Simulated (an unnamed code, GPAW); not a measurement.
# WSeS (model structure) sheet: optical absorption, part 2 of 2

Aim: how much light one layer of WSeS (model structure) absorbs, and at which energies. The cell was made here by substitution or stacking, whether or not such a phase is known. The cell is first relaxed with the unnamed code.

GPAW 26.7.0; DFT, RPBE, plane-wave PAW (GPAW data sets), scalar-relativistic, RPA, optical limit.

So far: Set-up; Relaxation.

## 3. Ground state

First the ground state: is it a metal or has it a gap?

This step: DFT, RPBE, plane-wave PAW (GPAW data sets), scalar-relativistic, ground state (GPAW 26.7.0).

The cell differs from the one that the last finished run ended in (c 30.288 → 19.130 Å).

Contents of gs.py:

```python
from ase import Atoms
from ase.dft.bandgap import bandgap
from gpaw import GPAW, PW, FermiDirac

atoms = Atoms(['W', 'Se', 'S'],
              cell=[[3.277588124466, 0.000000000029, 0.000000000000],
                    [1.638794062208, 2.838474578944, 0.000000000000],
                    [0.000000000000, 0.000000000000, 19.130357000000]],
              scaled_positions=[[0.333333333333, 0.333333333333, 0.495409514700],
                                [1.000000000000, 0.000000000000, 0.584989728300],
                                [1.000000000000, 0.000000000000, 0.415010271700]],
              pbc=[True, True, False])
atoms.calc = GPAW(mode=PW(450), xc='RPBE', kpts={'size': (8, 8, 1), 'gamma': True},
                  occupations=FermiDirac(0.05), maxiter=150, txt='gs.txt')
print('energy (eV)', atoms.get_potential_energy())
print('Fermi level (eV)', atoms.calc.get_fermi_level())
print('valence electrons', atoms.calc.get_number_of_electrons())
print('gap (eV)', bandgap(atoms.calc, output=None)[0])
print('direct gap (eV)', bandgap(atoms.calc, direct=True, output=None)[0])
atoms.calc.write('gs.gpw')
```

The run is started by

```console
$ OMP_NUM_THREADS=1 python gs.py
```

Numbers of over 12 decimals in the logs are rounded to 6 here.

Output:

```text
__  _  _
 | _ |_)|_||  |
 |__||  | ||/\| - 26.7.0

Versions:
  Python: 3.12.14
  ASE:    3.29.0
  Numpy:  2.5.5
  Scipy:  1.18.1
  Libxc:  7.0.0

Input parameters:
  mode=PW(ecut=450.000000),
  kpts=MonkhorstPack(size=(8, 8, 1), gamma=True),
  maxiter=150,
  occupations=Occupations(name='fermi-dirac', width=0.05, fixmagmom=False),
  xc=XC(name='RPBE')

Diagonalizing LCAO Hamiltonian
Converting LCAO to pw mode

           Se

        W

           S

Atoms  # Å, Bohr magnetons
|   | symbol |        x |        y |         z |    initial magnetic moments |
| 0 |      W | 1.638794 | 0.946158 |  9.477361 | ( 0.0000,  0.0000,  0.0000) |
| 1 |     Se | 3.277588 | 0.000000 | 11.191062 | ( 0.0000,  0.0000,  0.0000) |
| 2 |      S | 3.277588 | 0.000000 |  7.939295 | ( 0.0000,  0.0000,  0.0000) |

Unit cell  # Å
| periodic |        x |        y |         z |   lengths |    angles |
|      yes | 3.277588 | 0.000000 |  0.000000 |  3.277588 | 90.000000 |
|      yes | 1.638794 | 2.838475 |  0.000000 |  3.277588 | 90.000000 |
|       no | 0.000000 | 0.000000 | 19.130357 | 19.130357 | 60.000000 |

Number of symmetries: 6
Symmetry operations  # r_c * U_cc + t_c -> r_c
|   | kind |            matrix            |
| 0 |  E   |  1, 0, 0,  0, 1, 0,  0, 0, 1 |
| 1 |  σ   |  1,-1, 0,  0,-1, 0,  0, 0, 1 |
| 2 |  σ   |  0, 1, 0,  1, 0, 0,  0, 0, 1 |
| 3 |  C3  |  0,-1, 0,  1,-1, 0,  0, 0, 1 |
| 4 |  C3  | -1, 1, 0, -1, 0, 0,  0, 0, 1 |
| 5 |  σ   | -1, 0, 0, -1, 1, 0,  0, 0, 1 |

BZ-sampling:
  Number of BZ points: 64
  Number of IBZ points: 10

  Monkhorst-Pack size: [8, 8, 1]
  Monkhorst-Pack shift: [0.0625, 0.0625, 0.0]

K-points  # in reciprocal-cell coordinates
|   |                                coordinates |     weight |
| 0 | (  0.00000000,   0.00000000,   0.00000000) | 0.01562500 |
| 1 | (  0.12500000,   0.12500000,   0.00000000) | 0.09375000 |
| 2 | (  0.25000000,   0.12500000,   0.00000000) | 0.09375000 |
| 3 | (  0.25000000,   0.25000000,   0.00000000) | 0.09375000 |
| 4 | (  0.37500000,  -0.25000000,   0.00000000) | 0.09375000 |
| 5 | (  0.37500000,   0.25000000,   0.00000000) | 0.18750000 |
| 6 | (  0.37500000,   0.37500000,   0.00000000) | 0.09375000 |
| 7 | (  0.50000000,   0.25000000,   0.00000000) | 0.09375000 |
| 8 | (  0.50000000,   0.37500000,   0.00000000) | 0.18750000 |
| 9 | (  0.50000000,   0.50000000,   0.00000000) | 0.04687500 |

Plane wave coefficients: 3885
Cutoff: 450.000000 eV

Spin-components: 1 (collinear spins)
Bands:           20
Projectors:      16
Spin-degeneracy: 2
Datatype:        complex128

Parallelization:
  kpt:    1
  domain: 1
  band:   1

Density:
  Valence electrons: 26.0
  Components: 1
  Grid points: [18 18 96]
  Charge: 0.0  # |e|

Potential:
  Grid points: [18 18 96]

species:
  W:
    name:    Tungsten
    id:
    Z:       74.0
    valence: 14
    core:    60
    charge:  0.0  # [|e|]
    compensation charges:
      type: gauss
      rc: 0.40  # [Å]
      lmax: 2
    cutoffs:
      filter: 2.36  # [Å]
      core: 3.02  # [Å]
    projectors
    | kind |    occ | energy [eV] | rcut [Å] |
    |   5s |  2.000 |     -78.791 |    1.344 |
    |   6s |  2.000 |      -5.630 |    1.344 |
    |   5p |  6.000 |     -43.201 |    1.355 |
    |   6p |  0.000 |      -1.361 |    1.355 |
    |   5d |  4.000 |      -4.443 |    1.228 |
    |    d |        |      22.768 |    1.228 |

    Using partial waves for W as LCAO basis

  Se:
    name:    Selenium
    id:
    Z:       34.0
    valence: 6
    core:    28
    charge:  0.0  # [|e|]
    compensation charges:
      type: gauss
      rc: 0.27  # [Å]
      lmax: 2
    cutoffs:
      filter: 1.77  # [Å]
      core: 2.67  # [Å]
    projectors
    | kind |    occ | energy [eV] | rcut [Å] |
    |   4s |  2.000 |     -17.221 |    0.847 |
    |   4p |  4.000 |      -6.481 |    1.005 |
    |    s |        |       9.991 |    0.847 |
    |    p |        |      20.730 |    1.005 |
    |    d |        |       0.000 |    0.847 |

    Using partial waves for Se as LCAO basis

  S:
    name:    Sulfur
    id:
    Z:       16.0
    valence: 6
    core:    10
    charge:  0.0  # [|e|]
    compensation charges:
      type: gauss
      rc: 0.24  # [Å]
      lmax: 2
    cutoffs:
      filter: 1.77  # [Å]
      core: 1.66  # [Å]
    projectors
    | kind |    occ | energy [eV] | rcut [Å] |
    |   3s |  2.000 |     -17.247 |    0.974 |
    |   3p |  4.000 |      -6.991 |    0.979 |
    |    s |        |       9.964 |    0.974 |
    |    p |        |      20.220 |    0.979 |
    |    d |        |       0.000 |    0.900 |

    Using partial waves for S as LCAO basis

Reference energy: -515756.198587  # eV

eigensolver:
  PPCG
  Converge bands: occupied
  niter=2

density mixing:
  MSR1-Mixer
  Pratt-step length: 0.05
  Maximum mixing coefficient: 0.75
  Old densities: 10
  SVD Regularization: 0.005
  Good broyden scale: 1.0
  Trust region scale: 1.0
  Backstep threshold: 4.0
  History deletion threshold: 6.0
  Fourier metric: weight=20.0, sigma=0.015

occupation numbers:
  Fermi-Dirac:
    width: 0.0500  # eV

poisson solver:
  ecut: 3600.000000  # eV

xc functional:
  name: RPBE with 2 nearest neighbor stencil

convergence criteria:
- Maximum [total energy] change in last 3 cyles: 0.0005 eV / valence electron
- Maximum integral of absolute [dens]ity change: 0.0001 electrons / valence electron
- Maximum integral of absolute [eigenst]ate change: 4e-08 eV^2 / valence electron
maximum number of iterations: 150

SCF iterations
|iter     |      energy | eigst |  dens |
|iter:   1||  -20.300022 | +0.05 |       |
|iter:   2||  -20.248559 | -1.62 | -1.18 |
|iter:   3||  -20.167662 | -1.48 | -1.22 |
|iter:   4||  -20.081963 | -1.74 | -1.52 |
|iter:   5||  -20.047850 | -2.09 | -1.71 |
|iter:   6||  -20.026024 | -2.57 | -1.85 |
|iter:   7||  -20.024870 | -3.43 | -2.20 |
|iter:   8||  -20.024901c| -4.40 | -3.05 |
|iter:   9||  -20.024905c| -5.04 | -3.58 |
|iter:  10||  -20.024906c| -5.51 | -4.21c|
|iter:  11||  -20.024906c| -5.94 | -4.85c|
|iter:  12||  -20.024906c| -6.36 | -5.32c|
|iter:  13||  -20.024906c| -6.74 | -5.97c|
|iter:  14||  -20.024906c| -7.15 | -6.41c|
|iter:  15||  -20.024906c| -7.49c| -6.73c|

Converged in 15 steps
Energy contributions relative to reference atoms: (reference = -515756.198587)

Energy contributions:
  Kinetic:          13.894574
  Coulomb:         -16.278668
  Zero:              0.004381
  External:          0.000000
  Xc:              -17.645193
  Entropy:          -0.000000
  Spinorbit:         0.000000
  ----------------------------
  Free energy:     -20.024906
  Extrapolated:    -20.024906

dipole moment: (-37.021380, -21.374304, 0.052899)  # |e|*Ang

Fermi level: -0.073
Eigenvalues  # (at kpt = [0.000, 0.000, 0.000])
| band index |      eig [eV] | occ [0-2] |
|          0 |       -74.853 |     2.000 |
|        ... |               |           |
|          5 |       -14.118 |     2.000 |
|          6 |        -7.023 |     2.000 |
|          7 |        -3.633 |     2.000 |
|          8 |        -3.633 |     2.000 |
|          9 |        -3.079 |     2.000 |
|         10 |        -2.244 |     2.000 |
|         11 |        -2.244 |     2.000 |
|         12 |        -0.965 |     2.000 |
|         13 |         1.878 |     0.000 |
|         14 |         1.878 |     0.000 |
|         15 |         2.109 |     0.000 |
|         16 |         2.109 |     0.000 |
|         17 |         3.404 |     0.000 |
|         18 |         4.111 |     0.000 |
|         19 |         4.271 |     0.000 |

Gap: 1.865 eV
Transition (v -> c):
  (s=0, k=0, n=12, [0.00, 0.00, 0.00]) -> (s=0, k=4, n=13, [0.38, -0.25, 0.00])
Direct/indirect transitions are different
Direct gap: 1.999 eV
Transition at: (s=0, k=4, n=12, [0.38, -0.25, 0.00])
vacuum-level: 4.398  # V

--- standard output ---
energy (eV) -20.024906
Fermi level (eV) -0.072907
valence electrons 26.0
gap (eV) 1.865099
direct gap (eV) 1.998543
```

Read-outs, printed or worked out from the files:

```
energy                 : -20.02 eV
Fermi energy           : -0.07291 eV
gap on the k-mesh      : 1.865 eV
direct gap on the mesh : 1.999 eV
electrons              : 26
```

There is a gap, 1.87 eV on this mesh (points off the mesh can give less), so no carriers' term is needed.

## 4. Bands for the response

The response needs many more empty bands than the density does.

This step: DFT, RPBE, plane-wave PAW (GPAW data sets), scalar-relativistic, bands at fixed density (GPAW 26.7.0).

Contents of nscf.py:

```python
from ase.dft.bandgap import bandgap
from gpaw import GPAW, FermiDirac

calc = GPAW('gs.gpw').fixed_density(kpts={'size': (24, 24, 1), 'gamma': True}, nbands=52, convergence={'bands': 46},
                                    occupations=FermiDirac(0.001), txt='nscf.txt')
print('gap (eV)', bandgap(calc, output=None)[0])
print('direct gap (eV)', bandgap(calc, direct=True, output=None)[0])
print('top band over the Fermi level (eV)', min(calc.get_eigenvalues(kpt=k)[45] for k in range(len(calc.get_ibz_k_points()))) - calc.get_fermi_level())
calc.write('full.gpw', mode='all')
```

The run is started by

```console
$ OMP_NUM_THREADS=1 python nscf.py
```

Output:

```text
Diagonalizing LCAO Hamiltonian
Converting LCAO to pw mode
convergence criteria:
- Maximum integral of absolute [eigenst]ate change: 4e-08 eV^2 / valence electron
maximum number of iterations: 150

SCF iterations
|iter     |      energy | eigst |  dens |
|iter:   1||             | +3.37 |       |
|iter:   2||             | +1.99 |       |
|iter:   3||             | +1.00 |       |
|iter:   4||             | -0.06 |       |
|iter:   5||             | -1.08 |       |
|iter:   6||             | -1.97 |       |
|iter:   7||             | -2.78 |       |
|iter:   8||             | -3.52 |       |
|iter:   9||             | -4.20 |       |
|iter:  10||             | -4.84 |       |
|iter:  11||             | -5.43 |       |
|iter:  12||             | -5.90 |       |
|iter:  13||             | -6.32 |       |
|iter:  14||             | -6.68 |       |
|iter:  15||             | -7.05 |       |
|iter:  16||             | -7.40c|       |
SCF steps: 16
  __  _  _
 | _ |_)|_||  |
 |__||  | ||/\| - 26.7.0

Versions:
  Python: 3.12.14
  ASE:    3.29.0
  Numpy:  2.5.5
  Scipy:  1.18.1
  Libxc:  7.0.0

Input parameters:
  mode=PW(ecut=450.000000),
  convergence={'bands': 46},
  gpts=array([18, 18, 96]),
  kpts=MonkhorstPack(size=(24, 24, 1), gamma=True),
  maxiter=150,
  nbands=52,
  occupations=Occupations(name='fermi-dirac', width=0.001, fixmagmom=False),
  parallel={},
  xc=XC(name='RPBE')

--- standard output ---
gap (eV) 1.617832
direct gap (eV) 1.617832
top band over the Fermi level (eV) 17.099893
```

Read-outs, printed or worked out from the files:

| Property | Result |
| --- | --- |
| gap on the k-mesh | 1.618 eV |
| direct gap on the mesh | 1.618 eV |

## 5. Dielectric function, RPA

Local fields let the induced charge screen the field inside the cell, which as a rule lowers ε, most along directions where the density is uneven.

This step: DFT, RPBE, plane-wave PAW (GPAW data sets), scalar-relativistic, RPA, optical limit (GPAW 26.7.0).

Contents of df.py:

```python
from gpaw.response.df import DielectricFunction

df = DielectricFunction('full.gpw', frequencies={'type': 'nonlinear', 'domega0': 0.03, 'omega2': 8},
                        ecut=50,
                        eta=0.1,
                        nbands=46,
                        truncation='2D',
                        txt='df.txt')
for direction in ['x', 'z']:
    df.get_polarizability(xc='RPA', direction=direction, filename=f'df_{direction}.csv')
```

The run is started by

```console
$ OMP_NUM_THREADS=1 python df.py
```

Output:

```text
Using integrator: PointIntegrator
NonLinearFrequencyDescriptor(from 0.000 to 97.120 eV, 538 points)
Nonperiodic BCs:  [False False  True]
Using integrator: PointIntegrator
NonLinearFrequencyDescriptor(from 0.000 to 97.120 eV, 538 points)
Nonperiodic BCs:  [False False  True]

Calculating chi0 body with:
    Ground state adapter containing:
    Number of spins: 1
    Number of kpoints: 576
    Number of irreducible kpoints: 61
    Number of completely occupied states: 13
    Number of partially occupied states: 13

    Linear response parametrization:
    q_c: [0.0, 0.0, 0.0]
    Number of frequency points: 538
    Planewave cutoff: 50.0
    Number of bands: 46
    Number of planewaves: 125
    Broadening (eta): 0.1

Integrating chi0 body.

Symmetries of q_c:
    Direct symmetries (Uq -> q): 6
    Indirect symmetries (TUq -> q): 6
In total 12 allowed symmetries.

61 groups of equivalent kpoints. 89.409722% reduction.

Integral kind: spectral function

Calculating chi0 optical extensions with:
    Ground state adapter containing:
    Number of spins: 1
    Number of kpoints: 576
    Number of irreducible kpoints: 61
    Number of completely occupied states: 13
    Number of partially occupied states: 13

    Linear response parametrization:
    Number of frequency points: 538
    Planewave cutoff: 50.0
    Number of bands: 46
    Number of planewaves: 125
    Broadening (eta): 0.1
Integrating chi0 head and wings.

Symmetries of q_c:
    Direct symmetries (Uq -> q): 6
    Indirect symmetries (TUq -> q): 6
In total 12 allowed symmetries.

61 groups of equivalent kpoints. 89.409722% reduction.

Integral kind: spectral function wings
```

Numbers from this step:

- static polarisability along x: 6.088 Å
- strongest absorbance peak: 4.007 eV
- peak absorbance: 17.23 %

Some rows of df_x.csv (energy; Re and Im without local fields; Re and Im with them):

```text
0.000000, 6.481074, -0.000000, 6.087873, -0.000000
0.460735, 6.614795, 0.060628, 6.208134, 0.054408
0.943989, 7.120194, 0.163962, 6.658853, 0.145101
1.451455, 8.637583, 0.670394, 7.977642, 0.567244
1.984998, 9.051590, 2.972537, 8.415904, 2.464067
2.546682, 9.677248, 8.373627, 10.042363, 6.442682
3.138794, 2.890278, 7.906640, 3.307812, 9.404934
3.763875, 3.602284, 6.742117, 2.839916, 6.830309
4.424758, -0.143412, 6.618540, -0.506876, 6.464301
5.124608, 0.457217, 5.524176, -0.070395, 4.968996
5.866977, -0.849702, 4.519976, -0.807835, 4.041561
6.655862, -1.618525, 3.745629, -1.417579, 3.614650
7.495775, -1.263715, 2.209788, -1.269386, 2.069937
8.391833, -1.046288, 1.795410, -1.115792, 1.730654
9.349861, -0.522990, 1.958908, -0.689804, 1.702163
10.376517, -0.652040, 2.076279, -0.730930, 1.699266
11.479449, -1.108448, 1.915029, -0.961220, 1.546902
12.667487, -1.282894, 1.426376, -1.004810, 1.172696
13.950874, -1.080642, 0.989230, -0.845961, 0.778219
15.341572, -1.038334, 0.636674, -0.852240, 0.568271
16.853625, -0.994299, 0.516208, -0.697318, 0.392872
```

The absorbance of the free sheet, E ∥ x has structure finer than the step of the table below, so its rows give means over 0.5 eV, whole bins alone (the curve runs from 0 to 17.1 eV). Peaks (eV: height): 3.02: 16.9, 4.02: 17.2, 6.44: 14.6, 10.95: 11.1.

Values under the direct gap are tails of Lorentzian lines. Absorbance of the free sheet, E ∥ x against photon energy; means over each step:

photon energy (eV), absorbance of the free sheet, E ∥ x (%) and a bar:
```
      0.5        0.0 
      1.0        0.1 
      1.5        1.0 ##
      2.0        3.2 ######
      2.5        8.1 ###############
      3.0       15.4 #############################
      3.5       14.2 ##########################
      4.0       16.1 ##############################
      4.5       14.3 ###########################
      5.0       12.7 ########################
      5.5       13.2 ########################
      6.0       12.8 ########################
      6.5       13.9 ##########################
      7.0       12.7 ########################
      7.5        8.8 ################
      8.0        9.4 #################
      8.5        8.2 ###############
      9.0        9.0 #################
      9.5        9.5 ##################
     10.0        9.7 ##################
     10.5       10.1 ###################
     11.0       10.7 ####################
     11.5        9.9 ##################
     12.0        9.0 #################
     12.5        8.6 ################
     13.0        8.1 ###############
     13.5        6.7 #############
     14.0        6.7 ############
     14.5        6.8 #############
     15.0        5.9 ###########
     15.5        5.6 ##########
     16.0        5.0 #########
     16.5        4.4 ########
```

The Im polarisability per area has structure finer than the step of the table below, so its rows give means over 0.5 eV, whole bins alone (the curve runs from 0 to 17.1 eV). Peaks (eV: height): E ∥ x 3.02: 10.7, 3.98: 8.30; E ∥ z 9.82: 0.0983, 16.75: 0.248.

Values under the direct gap are tails of Lorentzian lines. Table of Im polarisability per area by photon energy; means over each step:

| photon energy (eV) | E ∥ x (Å) | E ∥ z (Å) |
| --- | --- | --- |
| 0.5 | 0.0613 | 1.6e-4 |
| 1.0 | 0.171 | 3.2e-4 |
| 1.5 | 0.999 | 5.2e-4 |
| 2.0 | 2.62 | 8.0e-4 |
| 2.5 | 5.51 | 0.00184 |
| 3.0 | 9.62 | 0.00503 |
| 3.5 | 7.53 | 0.00996 |
| 4.0 | 7.63 | 0.0119 |
| 4.5 | 5.90 | 0.0143 |
| 5.0 | 4.59 | 0.0264 |
| 5.5 | 4.35 | 0.0377 |
| 6.0 | 3.85 | 0.0384 |
| 6.5 | 3.93 | 0.0447 |
| 7.0 | 3.30 | 0.0525 |
| 7.5 | 2.03 | 0.0619 |
| 8.0 | 2.03 | 0.0717 |
| 8.5 | 1.67 | 0.0739 |
| 9.0 | 1.73 | 0.0848 |
| 9.5 | 1.75 | 0.0787 |
| 10.0 | 1.69 | 0.0927 |
| 10.5 | 1.68 | 0.0746 |
| 11.0 | 1.71 | 0.0986 |
| 11.5 | 1.50 | 0.126 |
| 12.0 | 1.31 | 0.126 |
| 12.5 | 1.19 | 0.115 |
| 13.0 | 1.07 | 0.134 |
| 13.5 | 0.845 | 0.162 |
| 14.0 | 0.809 | 0.161 |
| 14.5 | 0.789 | 0.160 |
| 15.0 | 0.660 | 0.180 |
| 15.5 | 0.602 | 0.179 |
| 16.0 | 0.516 | 0.198 |
| 16.5 | 0.437 | 0.222 |

Table of Re polarisability per area by photon energy:

| photon energy (eV) | E ∥ x (Å) | E ∥ z (Å) |
| --- | --- | --- |
| 0.0 | 6.09 | 0.390 |
| 0.5 | 6.23 | 0.391 |
| 1.0 | 6.74 | 0.392 |
| 1.5 | 8.21 | 0.394 |
| 2.0 | 8.43 | 0.397 |
| 2.5 | 10.4 | 0.402 |
| 3.0 | 5.59 | 0.407 |
| 3.5 | 1.41 | 0.413 |
| 4.0 | 1.06 | 0.415 |
| 4.5 | -0.854 | 0.426 |
| 5.0 | -0.0389 | 0.439 |
| 5.5 | -0.801 | 0.427 |
| 6.0 | -0.843 | 0.435 |
| 6.5 | -1.17 | 0.442 |
| 7.0 | -2.01 | 0.443 |
| 7.5 | -1.27 | 0.448 |
| 8.0 | -1.01 | 0.456 |
| 8.5 | -1.03 | 0.442 |
| 9.0 | -0.579 | 0.450 |
| 9.5 | -0.707 | 0.459 |
| 10.0 | -0.722 | 0.450 |
| 10.5 | -0.749 | 0.473 |
| 11.0 | -0.939 | 0.493 |
| 11.5 | -0.974 | 0.481 |
| 12.0 | -1.07 | 0.485 |
| 12.5 | -1.01 | 0.481 |
| 13.0 | -1.09 | 0.528 |
| 13.5 | -1.08 | 0.512 |
| 14.0 | -0.833 | 0.501 |
| 14.5 | -0.957 | 0.526 |
| 15.0 | -0.892 | 0.532 |
| 15.5 | -0.798 | 0.562 |
| 16.0 | -0.837 | 0.578 |
| 16.5 | -0.770 | 0.607 |
| 17.0 | -0.654 | 0.611 |

## 6. What came out

```yaml
static_polarisability_along_x: 6.09 Å
strongest_absorbance_peak: 4.01 eV
peak_absorbance: 17.2 %
```

**Reading.** At this level (RPBE, RPA) the WSeS sheet has a static in-plane polarisability of 6.09 Å and absorbs 3.7 % of green light at normal incidence. In the base run the highest peak of the absorbance is 17.2 % of normally incident light, at 4.01 eV (E ∥ x, up to 17 eV). On the mesh the gap is 1.62 eV and the least direct gap 1.62 eV. Excitons and phonon-assisted transitions are missing; RPBE gaps are as a rule too small, which pulls the onset down and the polarisability up. Spin-orbit coupling is left out although heavy atoms are present. The sum runs over mesh points, so small or evenly spaced maxima can still be ripples of the mesh. The curves end at 17 eV, about where the summed bands run out. GPAW gives the polarisability directly, with the Coulomb interaction cut off across the sheet. In this version of GPAW the matrix elements of the optical limit are incomplete, which can lower ε − 1 by up to a tenth where first-row anions or d states rule, and shift it by more in d metals.

[Machine, clock and banner lines and Python warnings are left out of the logs.]

[Logs are printed without paths, hosts, clocks, repeated set-up lines and the standing remarks that a program may print on its own settings, such as how far it seeks lower states.]

[Hosts, paths, dates, database ids (printed as entryN), source tags and the programs' standing remarks are cut or masked in the printed files.]
